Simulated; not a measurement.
**ZnO (P6_3mc): V_O, q = 0**

How does the lattice of ZnO (P6_3mc) respond to V_O at charge 0, and which states lie at the filling edge? The model is a cell of 128 host atoms with 1 O taken out.

Main program and level: unnamed code; plane-wave PAW DFT, PBEsol and HSE06 form with 0.375 exact exchange; relaxation and single points of a defect supercell.

## Step 1: Set-up

The cell holds 127 atoms: 64 Zn and 63 O. Its edges and angles: a = 15.357 Å, b = 15.357 Å, c = 12.301 Å, α = 125.3°, β = 125.3°, γ = 94.3°. It derives from ZnO (space group P6_3mc). Nearest the centre at fractional (0.553, 0.387, 0.500): Zn8 at 1.98 Å, Zn116 at 1.98 Å, Zn86 at 1.98 Å, Zn20 at 1.99 Å, O15 at 3.22 Å, O93 at 3.22 Å, O92 at 3.22 Å, O78 at 3.22 Å.

Known beforehand: the electronic dielectric constant, (5.35, 5.35, 5.38), and the static one, (10.39, 10.39, 11.40), computed on the host (DFPT, PBEsol).

The cell's shortest repeat is 12.3 Å.

## Step 2: Geometry, PBEsol

Each atom starts 0.05 Å or so off its site in a random direction: a symmetric start keeps its symmetry, and would miss off-centre moves and Jahn–Teller distortions. Forces are taken at one point at (¼, ¼, ¼).

q0.relax/input.yaml reads:

```yaml
crystal:
  lattice:
    - [-4.87506331, 2.81461911, 5.22188359]
    - [4.87506331, -2.81461911, 5.22188359]
    - [1.6250211, 2.81461911, -5.22188359]
  atoms:
    - { symbol: Zn, position: [0.416613, 0.08328, 0.0] }
    - { symbol: Zn, position: [0.416613, 0.58328, 0.5] }
    - { symbol: Zn, position: [0.916613, 0.08328, 0.5] }
    - { symbol: Zn, position: [0.916613, 0.58328, 0.0] }
    - { symbol: Zn, position: [0.33328, 0.166613, 0.5] }
    - { symbol: Zn, position: [0.33328, 0.666613, 0.0] }
    - { symbol: Zn, position: [0.83328, 0.166613, 0.0] }
    - { symbol: Zn, position: [0.83328, 0.666613, 0.5] }
    - { symbol: O, position: [0.106875, 0.273542, 0.5] }
    - { symbol: O, position: [0.106875, 0.773542, 0.0] }
    - { symbol: O, position: [0.606875, 0.273542, 0.0] }
    - { symbol: O, position: [0.606875, 0.773542, 0.5] }
    - { symbol: O, position: [0.023542, 0.356875, 0.0] }
    - { symbol: O, position: [0.023542, 0.856875, 0.5] }
    - { symbol: O, position: [0.523542, 0.356875, 0.5] }
    - { symbol: O, position: [0.523542, 0.856875, 0.0] }
  supercell: [2, 2, 2]
  defects: [{ vacancy: 89 }]
basis:
  ecutwfc: 420
  xc_grid: 2
hamiltonian:
  xc: pbesol
kpoints:
  mp_grid: { grid: [1, 1, 1], shift: [0.25, 0.25, 0.25] }
scf:
  occupations: { method: fixed }
  max_iter: 60
output:
  forces: true
  charged_corrections:
    epsilon: [5.35, 5.35, 5.38]
    static_epsilon: [10.39, 10.39, 11.4]
    defect_position: [0.553438, 0.386771, 0.5]
relax:
  f_tol: 0.02
  max_steps: 60
  random_displacement: { amplitude: 0.05, seed: 11 }
checkpoint:
  write: "../q0.relax.run"
  compress: false
  write_wavefunctions: true
  write_every: 100000
```

Launch:

```
> dft run input.yaml --threads 10 --pin off --max-ram 65945MiB --backend cuda --events-out ev --progress --plain --runs-dir out
```

Numbers of over 12 decimals in the logs are rounded to 6 here.

What it wrote:

```text
[... repeated set-up lines and file paths are left out, and long positions are rounded to six places ...]
Engine: dft, x86_64-unknown-linux-gnu
Pseudopotentials: kind: paw
Pseudopotential: Zn, paw, valence charge 12, recommended cutoff 420 eV (normal), Zn.paw
Pseudopotential: O, paw, valence charge 6, recommended cutoff 420 eV (normal), O.paw
Functional definition: PBEsol
  exchange = pbesol_x
  correlation = pbesol_c
device memory: the entry about to start is reckoned to put 7.4 GiB on a device that reports 78.6 GiB free
GPU FFT provider: cuFFT
GPU libraries: cuBLAS 13.8.2, cuFFT 12.4.0, cuSOLVER 12.3.4
Crystal: 127 atoms, lattice volume = 1528.572 Å³
Basis set: ecut = 420 eV, 29931 PW (Γ), exchange–correlation on 216×216×180 points (8 copies of the dense FFT grid, shifted against one another)
Bands: 700, of which v1, the nominal top of the filled ones, is band 573 counted from 1 (572 counted from 0)
Symmetry: 1 space group operations
k-points: 1
Non-local potential: Zn, projectors of the file, l = 0: 2, l = 1: 2, l = 2: 3, l = 3: 1
Non-local potential: O, projectors of the file, l = 0: 2, l = 1: 2, l = 2: 1
PAW form: soft (Blöchl's): semilocal exchange-correlation on the pseudo side does not see the compensation charge
PAW frozen core: Zn, regenerated for the run's functional, and the local potential with it (the file was generated under x = pbe(κ = 0.804, μ = 0.219515), c = pbe(β = 0.066725))
PAW frozen core: O, regenerated for the run's functional, and the local potential with it (the file was generated under x = pbe(κ = 0.804, μ = 0.219515), c = pbe(β = 0.066725))
PAW one-centre angular grid: Zn, 590 points (default); XC on 64 Gauss nodes
PAW one-centre angular grid: O, 110 points (default); XC on 64 Gauss nodes
Initial density: superposition of atomic densities (neutral atoms: chi_scale 0, normalization atom), corrected by the library's trained network
Initial wavefunctions: pseudopotential atomic-orbital guess
GPU buffer pool allocated for 1049760 grid points (all kernels)
GPU transforms: local potential and band sums: pruned to the plane-wave sphere, on 108×108×81
Functional: x = pbesol(κ = 0.804, μ = 0.123457), c = pbesol(β = 0.046)
SCF iter   1: F=—  HF=-245333.049737 eV  |F-HF|=—  |Δ(HF+E_count)|=         —  Δρ=1.59e-2  dr2=3.14e0  ethr=1.77e-3  ⟨swp⟩=6.0  Hψ=2443  notcnv=0  defer=125
preconditioner: auto → Resta (q_TF=auto, 2.600 Å⁻¹)  ε∞=7.7  [insulator: Δε(μ)=1.089 eV  Ē_g=12.414 eV  n_scr=472 (ndim 8)  ℏωp=32.2 eV  f_vac=0.035  ε∞_Penn≈7.7]
SCF iter   2: F=—  HF=-245332.217151 eV  |F-HF|=—  |Δ(HF+E_count)|=   8.33e-1  Δρ=2.25e-3  dr2=4.69e-2  ethr=2.74e-4  ⟨swp⟩=2.0  Hψ=1292  notcnv=0  defer=125
SCF iter   3: F=—  HF=-245332.218040 eV  |F-HF|=—  |Δ(HF+E_count)|=   8.89e-4  Δρ=1.23e-3  dr2=2.34e-2  ethr=4.09e-6  ⟨swp⟩=3.0  Hψ=1135  notcnv=0  defer=125
SCF iter   4: F=—  HF=-245332.219959 eV  |F-HF|=—  |Δ(HF+E_count)|=   1.92e-3  Δρ=7.35e-4  dr2=8.27e-3  ethr=2.04e-6  ⟨swp⟩=3.0  Hψ=1154  notcnv=0  defer=125
SCF iter   5: F=—  HF=-245332.218276 eV  |F-HF|=—  |Δ(HF+E_count)|=   1.68e-3  Δρ=1.74e-4  dr2=8.94e-4  ethr=7.22e-7  ⟨swp⟩=2.0  Hψ=1151  notcnv=0  defer=125
SCF iter   6: F=—  HF=-245332.218455 eV  |F-HF|=—  |Δ(HF+E_count)|=   1.79e-4  Δρ=9.48e-5  dr2=1.15e-4  ethr=7.80e-8  ⟨swp⟩=2.0  Hψ=1089  notcnv=0  defer=125
SCF iter   7: F=-245332.218429 eV  HF=-245332.218425 eV  |F-HF|=4.11e-6  |Δ(HF+E_count)|=   3.03e-5  Δρ=2.31e-5  dr2=8.31e-6  ethr=8.73e-10  ⟨swp⟩=3.0  Hψ=2823  notcnv=0
SCF 1 converged in 7 iterations: F = -245332.218429 eV  dr2 = 8.31e-6
  greatest PAW one-centre occupation: 0.987 electrons in one spin orbital (limit 2), on the Zn atom at site 85 (counted from 0), in its partial waves of l = 2
relax step   1: F+E_penalty+E_count = -245332.21842872 eV  Δ(F+E_penalty+E_count) = +0.000e0 eV  max|allowed force component| = 1.051e0 eV/Å  Δτ_max = 0.0000 Å  (7 SCF iters, dr2 threshold 1.00e-5 eV, accepted)
[... the SCF cycles and remarks between the steps are left out from here to the last step ...]
relax step   2: F+E_penalty+E_count = -245333.29350915 eV  Δ(F+E_penalty+E_count) = -1.075e0 eV  max|allowed force component| = 6.960e-1 eV/Å  Δτ_max = 0.0928 Å  (6 SCF iters, dr2 threshold 6.90e-5 eV, accepted)
relax step   3: F+E_penalty+E_count = -245334.10260166 eV  Δ(F+E_penalty+E_count) = -8.091e-1 eV  max|allowed force component| = 2.291e-1 eV/Å  Δτ_max = 0.2000 Å  (7 SCF iters, dr2 threshold 3.03e-5 eV, accepted)
relax step   4: F+E_penalty+E_count = -245334.12347820 eV  Δ(F+E_penalty+E_count) = -2.088e-2 eV  max|allowed force component| = 3.309e-2 eV/Å  Δτ_max = 0.0590 Å  (6 SCF iters, dr2 threshold 5.68e-6 eV, accepted)
SCF iter   1: F=—  HF=-245334.119093 eV  |F-HF|=—  |Δ(HF+E_count)|=         —  Δρ=2.45e-4  dr2=4.54e-4  ethr=5.50e-7  ⟨swp⟩=5.0  Hψ=2154  notcnv=0  defer=125
SCF iter   2: F=—  HF=-245334.118950 eV  |F-HF|=—  |Δ(HF+E_count)|=   1.43e-4  Δρ=1.20e-4  dr2=1.08e-4  ethr=3.96e-8  ⟨swp⟩=2.0  Hψ=1274  notcnv=0  defer=122
SCF iter   3: F=—  HF=-245334.123969 eV  |F-HF|=—  |Δ(HF+E_count)|=   5.02e-3  Δρ=3.48e-5  dr2=1.25e-5  ethr=9.39e-9  ⟨swp⟩=2.0  Hψ=1089  notcnv=0  defer=121
SCF iter   4: F=—  HF=-245334.123957 eV  |F-HF|=—  |Δ(HF+E_count)|=   1.20e-5  Δρ=9.63e-6  dr2=1.27e-6  ethr=1.09e-9  ⟨swp⟩=2.0  Hψ=1093  notcnv=0  defer=121
SCF iter   5: F=—  HF=-245334.123958 eV  |F-HF|=—  |Δ(HF+E_count)|=   5.89e-7  Δρ=7.02e-6  dr2=7.15e-7  ethr=1.10e-10  ⟨swp⟩=2.0  Hψ=1151  notcnv=0  defer=121
SCF iter   6: F=-245334.123957 eV  HF=-245334.123958 eV  |F-HF|=1.69e-8  |Δ(HF+E_count)|=   1.65e-7  Δρ=1.42e-6  dr2=6.22e-8  ethr=8.73e-12  ⟨swp⟩=2.0  Hψ=2424  notcnv=0
SCF 5 converged in 6 iterations: F = -245334.123957 eV  dr2 = 6.22e-8
relax step   5: F+E_penalty+E_count = -245334.12395748 eV  Δ(F+E_penalty+E_count) = -4.793e-4 eV  max|allowed force component| = 7.336e-3 eV/Å  Δτ_max = 0.0044 Å  (6 SCF iters, accepted)
NSCF: frozen V_eff on 1 k-points
the band table was solved once a step of the walk had ended and its energy, with any forces and stress, was formed, with the checks that follow a solve (2951 applications of the Hamiltonian). They found nothing against the state; [...]
SCF converged after 6 iterations
Free energy (F): -245334.123957 eV
Harris-Foulkes:  -245334.123958 eV  (|F-HF|=1.69e-8)
Internal energy: -245334.123957 eV  (E = F + TS)
E sigma→0 (E₀):  -245334.123957 eV
Fermi energy:    7.060045 eV
--- Per-component energies (eV) ---
  E_band       = 1793.724051
  E_kinetic    = 19335.138009
  E_local      = -128005.974642  (includes V_loc(G=0)·N_el)
  E_nonlocal   = 42756.976827
  E_hartree    = 52443.991000
  E_xc         = -13195.839020
  E_vxc        = -9155.886724  (∫ρ·V_xc dr)
  E_paw        = -124467.739192  (= ΣΔE_a)
  E_vpaw       = -28024.643040  (= ΣTr[D̂ρ^β])
  E_aug_tail   = 0.131694  (compensation charges beyond the density's cutoff)
  E_ewald      = -94254.062486
  E_core_change = 53.253853  (= ΣΔE_core)
  E_smearing   = -0.000000  (= −TS)
  E_closure    = -0.000000  (closes the sum)
  Σ components = -245334.123957   (vs F -245334.123957, Δ=0.00e0)
--- Forces (eV/Å), atoms counted from 1 ---
  atom   1  Zn    -0.00097435    -0.00110167    -0.00184217
  atom   2  Zn     0.00157543    -0.00105629    -0.00112570
  [... 5 atoms left out ...]
  atom   8  Zn    -0.00059363    -0.00205607     0.00173924
  [... 6 atoms left out ...]
  atom  15  O     -0.00117944     0.00445992     0.00678917
  [... 4 atoms left out ...]
  atom  20  Zn     0.00327149     0.00188420    -0.00274517
  [... 57 atoms left out ...]
  atom  78  O      0.00037040     0.00329041    -0.00410670
  [... 7 atoms left out ...]
  atom  86  Zn    -0.00212750     0.00030235     0.00177741
  [... 5 atoms left out ...]
  atom  92  O      0.00412376    -0.00363860     0.00733574
  atom  93  O     -0.00299131    -0.00153360     0.00464951
  [... 1 atom left out ...]
  atom  95  O      0.00295654    -0.00113065    -0.00466671
  [... 20 atoms left out ...]
  atom 116  Zn     0.00085171     0.00064920    -0.00227404
  [... 9 atoms left out ...]
  atom 126  O     -0.00301939    -0.00183694    -0.00364245
  [... 1 atom left out ...]
  max |Σ_I F_I| component: 6.06e-5 eV/Å
--- Band table (eV) ---
  k-point 0: bands = ["-10.8872", "-10.8847", "-10.7377", "-10.7372", [... 692 left out ...] "16.7314", "16.9297", "17.0170", "17.0277"]
--- Relaxed structure (5 steps of the walk, 5 accepted, 0 SCFs on fresh bases) ---
  F+E_penalty+E_count = -245334.12395748 eV   max|allowed force component| = 7.336e-3 eV/Å
  atoms:
    - { symbol: Zn, position: [0.209146, 0.041790, 0.000594] }
    - { symbol: Zn, position: [0.208952, 0.291102, 0.249633] }
    [... 5 atoms left out ...]
    - { symbol: Zn, position: [0.430429, 0.338084, 0.275116] }
    [... 6 atoms left out ...]
    - { symbol: O, position: [0.267413, 0.181486, 0.255154] }
    [... 4 atoms left out ...]
    - { symbol: Zn, position: [0.469009, 0.302206, 0.498806] }
    [... 57 atoms left out ...]
    - { symbol: O, position: [0.510681, 0.425842, 0.251747] }
    [... 7 atoms left out ...]
    - { symbol: Zn, position: [0.654009, 0.338123, 0.498980] }
    [... 5 atoms left out ...]
    - { symbol: O, position: [0.511296, 0.182130, 0.498930] }
    - { symbol: O, position: [0.511174, 0.425209, 0.742592] }
    [... 1 atom left out ...]
    - { symbol: O, position: [0.757344, 0.426060, 0.498952] }
    [... 20 atoms left out ...]
    - { symbol: Zn, position: [0.654341, 0.562032, 0.722884] }
    [... 9 atoms left out ...]
    - { symbol: O, position: [0.757915, 0.673094, 0.746183] }
    [... 1 atom left out ...]
```

The job ended after 9.8 s (1 × NVIDIA H100 80GB HBM3 with 10 threads of AMD EPYC 7R13 (Zen 3), shared host; peak memory 2.5 GiB).

Step by step:

| step | energy less that of the first step (eV) | largest force component (eV/Å) |
| --- | --- | --- |
| 1 | 0.0000 | 1.0508 |
| 2 | -1.0751 | 0.6960 |
| 3 | -1.8842 | 0.2291 |
| 4 | -1.9050 | 0.0331 |
| 5 | -1.9055 | 0.0073 |

The atoms that moved most (Å, from the sites as typed, ahead of the random displacement, the mean shift of all atoms taken out):

| atom | dx | dy | dz | length |
| --- | --- | --- | --- | --- |
| Zn20 | 0.000 | -0.001 | 0.236 | 0.236 |
| Zn86 | 0.172 | -0.099 | -0.069 | 0.211 |
| Zn8 | -0.001 | 0.197 | -0.067 | 0.208 |
| Zn116 | -0.170 | -0.097 | -0.066 | 0.207 |
| O92 | 0.043 | -0.025 | 0.047 | 0.068 |
| O95 | 0.022 | -0.013 | -0.058 | 0.064 |
| O93 | -0.044 | -0.022 | 0.039 | 0.063 |
| O15 | -0.003 | 0.048 | 0.039 | 0.062 |

The largest force component ends at 0.0073 eV/Å, within the tolerance of 0.02 eV/Å. The energy fell by 1.91 eV, counted from the randomly displaced start.

Neighbours of the ideal centre at the end:

| atom | distance (Å) |
| --- | --- |
| Zn20 | 1.752 |
| Zn116 | 1.763 |
| Zn86 | 1.769 |
| Zn8 | 1.774 |
| O92 | 3.152 |
| O93 | 3.152 |
| O126 | 3.152 |
| O95 | 3.153 |
| O78 | 3.159 |
| O15 | 3.160 |
| O106 | 3.186 |
| O120 | 3.189 |
| O91 | 3.192 |
| O12 | 3.196 |
| O73 | 3.199 |
| O11 | 3.200 |

## Step 3: Levels and charges at this geometry

Defect states can disperse in a cell of this size, so the energy is taken again at a 2×2×2 shifted mesh, on the relaxed structure. This run also reports how far each state near the gap is spread.

The sampling is now a 2×2×2 shifted mesh.

q0.semi/input.yaml reads:

```yaml
crystal:
  checkpoint: "../q0.relax.run"
  host: checkpoint
basis:
  ecutwfc: 420
  xc_grid: 2
hamiltonian:
  xc: pbesol
kpoints:
  mp_grid: { grid: [2, 2, 2], shift: [0.5, 0.5, 0.5] }
scf:
  occupations: { method: fixed }
  max_iter: 60
output:
  forces: true
  charged_corrections:
    epsilon: [5.35, 5.35, 5.38]
    static_epsilon: [10.39, 10.39, 11.4]
    defect_position: [0.553438, 0.386771, 0.5]
  eigenvalues: true
  eigenstates: { localisation: true }
  populations: true
checkpoint:
  read: "../q0.relax.run"
  write: "../q0.semi.run"
  compress: false
  write_wavefunctions: false
  write_every: 100000
```

What it wrote:

```text
[...]
crystal.checkpoint: the structure is that of <dir>, a `relax` run, at its step 5: its result, under pbesol at a charge of 0 e; 127 atoms read, 0 with a starting moment; crystal.structure_sha256 for this input is
[...]
GPU FFT provider: cuFFT
GPU libraries: cuBLAS 13.8.2, cuFFT 12.4.0, cuSOLVER 12.3.4
Crystal: 127 atoms, lattice volume = 1528.572 Å³
Basis set: ecut = 420 eV, 29931 PW (Γ), exchange–correlation on 216×216×180 points (8 copies of the dense FFT grid, shifted against one another)
Bands: 700, of which v1, the nominal top of the filled ones, is band 573 counted from 1 (572 counted from 0)
Symmetry: 1 space group operations
[...]
k-points: 4 of 8 (time reversal used)
[...]
Stability of the state it starts from, as read at its close in the unpolarized treatment: not read negative (Ritz values of 1 − χ₀K, real part plus size of imaginary part, from 1.0 to 1.5, by its mixing steps under no symmetry)
[...]
GPU buffer pool allocated for 1049760 grid points (all kernels)
[...]
iter 1 solved again at ethr=7.78e-7 eV; its pass at ethr=3.10e-3 eV (dr2=8.92e-3 eV) is discarded
[...]
SCF iter   8: F=-245333.973369 eV  HF=-245333.973369 eV  |F-HF|=1.31e-8  |Δ(HF+E_count)|=   1.01e-8  Δρ=1.56e-6  dr2=3.91e-8  ethr=8.73e-12  ⟨swp⟩=14.5  Hψ=18355  notcnv=0
SCF 1 converged in 8 iterations: F = -245333.973369 eV  dr2 = 3.91e-8
[...]
SCF converged after 8 iterations
Free energy (F): -245333.973369 eV
[...]
Internal energy: -245333.973369 eV  (E = F + TS)
E sigma→0 (E₀):  -245333.973369 eV
Fermi energy:    7.043692 eV
[...]
--- Forces (eV/Å), atoms counted from 1 ---
  atom   1  Zn    -0.00247552    -0.01032241     0.00304431
  atom   2  Zn     0.00752974    -0.00751543    -0.01189204
  [... 5 atoms left out ...]
  atom   8  Zn    -0.00481416    -0.04287754     0.01992990
  [... 6 atoms left out ...]
  atom  15  O      0.00771284     0.01555472     0.02397893
  [... 4 atoms left out ...]
  atom  20  Zn     0.00499563     0.00087887    -0.04748222
  [... 57 atoms left out ...]
  atom  78  O      0.00050661     0.01489696    -0.02169291
  [... 7 atoms left out ...]
  atom  86  Zn    -0.03791629     0.02094331     0.01332233
  [... 5 atoms left out ...]
  atom  92  O      0.00301075    -0.00299522     0.01989677
  atom  93  O     -0.00813787    -0.01481255     0.02183828
  [... 1 atom left out ...]
  atom  95  O     -0.00236065     0.00193807    -0.02550652
  [... 20 atoms left out ...]
  atom 116  Zn     0.03407252     0.02468492     0.01589153
  [... 9 atoms left out ...]
  atom 126  O     -0.01300798    -0.00774742    -0.02121136
  [... 1 atom left out ...]
  max |Σ_I F_I| component: 2.48e-5 eV/Å
--- Band table (eV) ---
[...]
[... further k-points left out ...]
--- Löwdin populations: 127 sites ---
  site symbol       q [e]
     0     Zn     10.5854
     1     Zn     10.5858
  [... 5 atoms left out ...]
     7     Zn     10.8090
  [... 6 atoms left out ...]
    14      O      7.2391
  [... 4 atoms left out ...]
    19     Zn     10.8135
  [... 57 atoms left out ...]
    77      O      7.2383
  [... 7 atoms left out ...]
    85     Zn     10.8089
  [... 5 atoms left out ...]
    91      O      7.2394
    92      O      7.2390
  [... 1 atom left out ...]
    94      O      7.2384
  [... 20 atoms left out ...]
   115     Zn     10.8084
  [... 9 atoms left out ...]
   125      O      7.2383
  [... 1 atom left out ...]
  spilling = 0.010278 (of n_electrons = 1146.000000)
```

Elapsed: 15 s, on 1 × NVIDIA H100 80GB HBM3 with 10 threads; peak memory 3.8 GiB.

Under PBEsol at a 2×2×2 shifted mesh the largest force component on this structure is 0.05 eV/Å.

States next to the filling edge at the first k-point, on the run's own zero (eigenstates.tsv). The participation number counts the atoms that a state is spread over, of 127; bands count from 0.

| spin | band | energy (eV) | occupation | participation | largest share on | share |
| --- | --- | --- | --- | --- | --- | --- |
| both | 567 | 6.588 | 2.00 | 77.4 | O90 | 0.02 |
| both | 568 | 6.697 | 2.00 | 86.9 | O58 | 0.03 |
| both | 569 | 6.722 | 2.00 | 96.0 | O47 | 0.02 |
| both | 570 | 6.765 | 2.00 | 66.9 | O27 | 0.03 |
| both | 571 | 6.820 | 2.00 | 74.8 | O121 | 0.02 |
| both | 572 | 7.043 | 2.00 | 22.2 | Zn8 | 0.09 |
| both | 573 | 8.794 | 0.00 | 110.8 | Zn86 | 0.02 |
| both | 574 | 9.053 | 0.00 | 102.7 | Zn20 | 0.02 |
| both | 575 | 9.673 | 0.00 | 80.0 | Zn116 | 0.04 |
| both | 576 | 9.927 | 0.00 | 94.7 | O58 | 0.02 |
| both | 577 | 9.964 | 0.00 | 95.1 | Zn86 | 0.03 |

Under PBEsol at the first k-point of a 2×2×2 shifted mesh, the highest filled state is spread over 22 of 127 atoms, and the lowest empty one, 1.75 eV above it, is spread over 111 of 127 atoms.

Valence electrons by atom (Löwdin), nearest atoms first, with the excess over far atoms of the same element, which can also hold differences between inequivalent host sites (the log counts sites from 0):

| atom | distance from the centre (Å) | electrons | excess |
| --- | --- | --- | --- |
| Zn20 | 1.75 | 10.814 | 0.229 |
| Zn116 | 1.76 | 10.808 | 0.224 |
| Zn86 | 1.77 | 10.809 | 0.225 |
| Zn8 | 1.77 | 10.809 | 0.225 |
| O92 | 3.15 | 7.239 | 0.004 |
| O93 | 3.15 | 7.239 | 0.003 |
| O126 | 3.15 | 7.238 | 0.002 |
| O95 | 3.15 | 7.238 | 0.003 |

[end of part 1 of 2]

[Logs are printed without paths, hosts, clocks, repeated set-up lines and the standing remarks that a program may print on its own settings, such as how far it seeks lower states.]

[Hosts, paths, dates, database ids (printed as entryN), source tags and the programs' standing remarks are cut or masked in the printed files.]

[A defect's name tells the site on which it was built; relaxed atoms can leave that site.]

[For some hosts the program warned that the k-mesh of the response run may be too coarse for force constants and the static dielectric constant; such warnings are not shown here.]
